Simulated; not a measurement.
# Levels of theory for the phonons of AlIr (Pm-3m), part 3 of 3

Wanted: the same phonon run on AlIr (Pm-3m) at several levels of theory.

DFT PBEsol, scalar-relativistic, plane waves, PAW (the session's first sound run).

So far. Step 8 (Phonons at this level, cutoff 925.187 eV, task phonons …): The highest optical mode at the zone centre (no LO-TO term) is 240.3 cm⁻¹, -52.1 cm⁻¹ against the base run, at a volume +6.5 % from the base. Acoustic zeros apart, the lowest mode solved is real, 84.6 cm⁻¹. Step 9 (Relaxation at the next level, cutoff 500 eV, level …): The volume is 13.31 Å³/atom, -0.3 % against the base level.

## (10) Phonons at this level, cutoff 500 eV, task phonons by finite displacements

Level of this step: DFT r2SCAN+rVV10, scalar-relativistic, plane waves, PAW.

Phonons at this level's own cell. They come from finite displacements.

File input.yaml:

```yaml
crystal:
  lattice:
    - [2.9859058721, 0.0, 0.0]
    - [0.0, 2.9859058721, 0.0]
    - [0.0, 0.0, 2.9859058721]
  atoms:
    - { symbol: Al, position: [0.0, 0.0, 0.0] }
    - { symbol: Ir, position: [0.5, 0.5, 0.5] }
kpoints:
  mp_grid: { grid: [16, 16, 16] }
hamiltonian:
  xc: r2scan
  dispersion: rvv10
scf:
  occupations: { method: methfessel_paxton, width: 0.2 }
output:
  eigenvalues: true
phonons:
  method: fd
  qmesh: [2, 2, 2]
  temperatures: { t_max: 1000, t_step: 50 }
  qpath:
    path:
      - [[0.0, 0.0, 0.0], [0.0, 0.5, 0.0], [0.5, 0.5, 0.0], [0.0, 0.0, 0.0], [0.5, 0.5, 0.5], [0.0, 0.5, 0.0]]
      - [[0.5, 0.5, 0.5], [0.5, 0.5, 0.0]]
    npoints: 10
```

Command:

```sh
> dft run input.yaml --threads 4 --pin off --max-ram 7168MiB --backend cpu --events-out ev --progress --plain --runs-dir out
```

Numbers of over 12 decimals in the logs are rounded to 6 here.

Log:

```text
[...]
Crystal: 4 atoms, lattice volume = 53.242 Å³
Basis set: ecut = 500 eV, 1373 PW (Γ), exchange–correlation on 125×125×250 points (125 copies of the dense FFT grid, shifted against one another)
Bands: 25, of which v1, the nominal top of the filled ones, is band 20 counted from 1 (19 counted from 0)
Symmetry: 32 space group operations
k-points: 225 of 2048
[...]
rVV10 density: all electrons in the spheres
[...]
symmetry images taken by strict's conditions (phonons.symmetry_images: auto; settled by no image being taken that strict refuses)
[...]
q = [0.0000, 0.0000, 0.0000] (star 1, supercell 1; hermiticity 0.00e0, symmetrization 2.10e-7): -0.00 -0.00 0.00 299.97 299.97 299.97
[...]
joined force constants: q→R imaginary residual 1.61e-17
[...]
[key lines of the parts left out:]
SCF converged after 2 iterations
Free energy (F): -24975.773651 eV
Fermi energy:    19.158442 eV
```

The job ended after 2.8 min (4 threads of Arm Neoverse V2, shared host; peak memory 1.4 GiB; 11 min of CPU time).

Patterns of degenerate modes are one choice out of their space. The modes at Γ (shares of kinetic energy by element, %):

```csv
mode,frequency (cm⁻¹),symmetry,Al %,Ir %
1,0.0,acoustic,12,88
2,0.0,acoustic,12,88
3,0.0,acoustic,12,88
4,300.0,T1u,88,12
5,300.0,T1u,88,12
6,300.0,T1u,88,12
```

The highest optical mode at the zone centre (no LO-TO term) is 300.0 cm⁻¹, +7.6 cm⁻¹ against the base run, at a volume -0.3 % from the base. Acoustic zeros apart, the lowest mode solved is real, 115 cm⁻¹.

## (11) Side by side

Times are for 4 threads of Arm Neoverse V2, shared host. The runs compared:

```csv
no.,level,highest optical mode at the zone centre (no LO-TO term) (cm⁻¹),volume per atom (Å³),time,memory (GiB)
1,"PBEsol, PAW",292.4,13.35,40 s,0.94
2,"LDA, PAW",294.9,13.08,39 s,0.92
3,"BLYP, NC",240.3,14.21,1.9 min,2.0
4,"r2SCAN+rVV10, PAW",300.0,13.31,2.8 min,1.4
```

The runs together. Phonon density of states against wavenumber; read off at these points; values in 1/cm⁻¹/cell:

```csv
wavenumber (cm⁻¹),"PBEsol, PAW","LDA, PAW","BLYP, NC","r2SCAN+rVV10, PAW"
2,0,0,0,0
22,2.4e-4,2.3e-4,4.0e-4,2.1e-4
38,8.3e-4,8.0e-4,0.00152,7.3e-4
58,0.00229,0.00221,0.00487,0.00198
72,0.00438,0.0042,0.0116,0.00374
92,0.0104,0.00985,0.0458,0.0084
108,0.0243,0.0224,0.0322,0.0171
122,0.0471,0.0456,0.0449,0.0395
128,0.0401,0.0387,0.0546,0.0437
142,0.0461,0.0454,0.0146,0.0384
152,0.0718,0.0817,0.00616,0.0499
162,0.0162,0.0255,2.3e-4,0.0443
178,2.6e-4,0.00218,0,0.00379
198,0,0,0,0
212,0,0,0,0
232,0,0,0.00675,0
248,0,0,0.0413,0
268,0,0,0.0291,0
282,0.00857,0.00662,0.0292,9.2e-4
298,0.0552,0.0440,0.0427,0.0175
302,0.044,0.0510,0.0435,0.0432
318,0.0281,0.0278,0.0149,0.0308
338,0.0333,0.0300,0.0078,0.0293
342,0.0436,0.0336,0.00675,0.0324
352,0.0249,0.0379,0.00509,0.0501
372,0.0115,0.0131,0.00235,0.0150
388,0.00756,0.00839,-,0.00924
408,0.00451,0.00508,-,0.00569
422,0.0028,0.00335,-,0.00393
442,0,9.3e-4,-,0.00194
```

The runs together, line C_V. C_V against temperature; values in J/mol-atom/K:

```csv
temperature (K),"PBEsol, PAW","LDA, PAW","BLYP, NC","r2SCAN+rVV10, PAW"
0,0,0,0,0
50,4.62,4.50,6.13,4.25
100,11.9,11.7,13.8,11.5
150,16.7,16.5,18.3,16.3
200,19.5,19.4,20.7,19.2
250,21.2,21.1,22.1,21.0
300,22.2,22.1,22.9,22.1
350,22.9,22.8,23.4,22.8
400,23.3,23.3,23.7,23.2
450,23.6,23.6,24.0,23.6
500,23.9,23.9,24.2,23.8
550,24.1,24.0,24.3,24.0
600,24.2,24.2,24.4,24.2
650,24.3,24.3,24.5,24.3
700,24.4,24.4,24.5,24.4
750,24.5,24.4,24.6,24.4
800,24.5,24.5,24.6,24.5
850,24.6,24.6,24.7,24.5
900,24.6,24.6,24.7,24.6
950,24.6,24.6,24.7,24.6
1000,24.7,24.7,24.7,24.7
```

## (12) The ladder

All rungs together, with their cost.

Cost is the CPU time of the rung's last relaxation and its phonon run, which differ in method or in what they compute, so the costs are not like for like. Ladder, by row:

```csv
level,volume (Å³/atom),gap on mesh (eV),highest optical mode at Γ (cm⁻¹),"lowest solved mode, acoustic zeros apart (cm⁻¹)",highest frequency (cm⁻¹),zero-point energy (eV/cell),mean ε∞,core-minutes
"PBEsol, PAW",13.35,0,292.4,110.9,440.3,–,–,2.6
"LDA, PAW",13.08,0,294.9,111.6,446.3,–,–,2.6
"BLYP, NC",14.21,0,240.3,84.6,383.6,–,–,8.3
"r2SCAN+rVV10, PAW",13.31,0,300,115.4,454.4,–,–,11.6
```

## (13) Results

| Item | Value |
| --- | --- |
| highest optical mode at the zone centre (no LO-TO term), PBEsol, PAW | 292 cm⁻¹ |
| highest optical mode at the zone centre (no LO-TO term), LDA, PAW | 295 cm⁻¹ |
| highest optical mode at the zone centre (no LO-TO term), BLYP, NC | 240 cm⁻¹ |
| highest optical mode at the zone centre (no LO-TO term), r2SCAN+rVV10, PAW | 300 cm⁻¹ |

What this shows: Across the rungs the highest optical mode at the zone centre (no LO-TO term) spans 240 cm⁻¹ (BLYP, NC) to 300 cm⁻¹ (r2SCAN+rVV10, PAW), a spread of 20.4 % of the base value, while the cell spans 13.08 (LDA, PAW) to 14.21 Å³/atom (BLYP, NC). The phonon runs cost from 2.4 min (LDA, PAW) to 11 min (r2SCAN+rVV10, PAW) of CPU time. The rungs differ in method, mesh or in what they compute (field response, Raman tensors), so these times are not like for like. With no gap, or one that is small against the smearing, the frequencies hang on the k mesh and the smearing, most of all near Kohn anomalies. Spin-orbit coupling is left out, which can matter for the heavy elements here. A phonon run warned that its eigensolver left some bands unconverged in a pass. These are harmonic frequencies at zero temperature: anharmonic shifts, linewidths and thermal expansion are left out.

[Logs are printed without paths, hosts, clocks, repeated set-up lines and the standing remarks that a program may print on its own settings, such as how far it seeks lower states.]

[Hosts, paths, dates, database ids (printed as entryN), source tags and the programs' standing remarks are cut or masked in the printed files.]
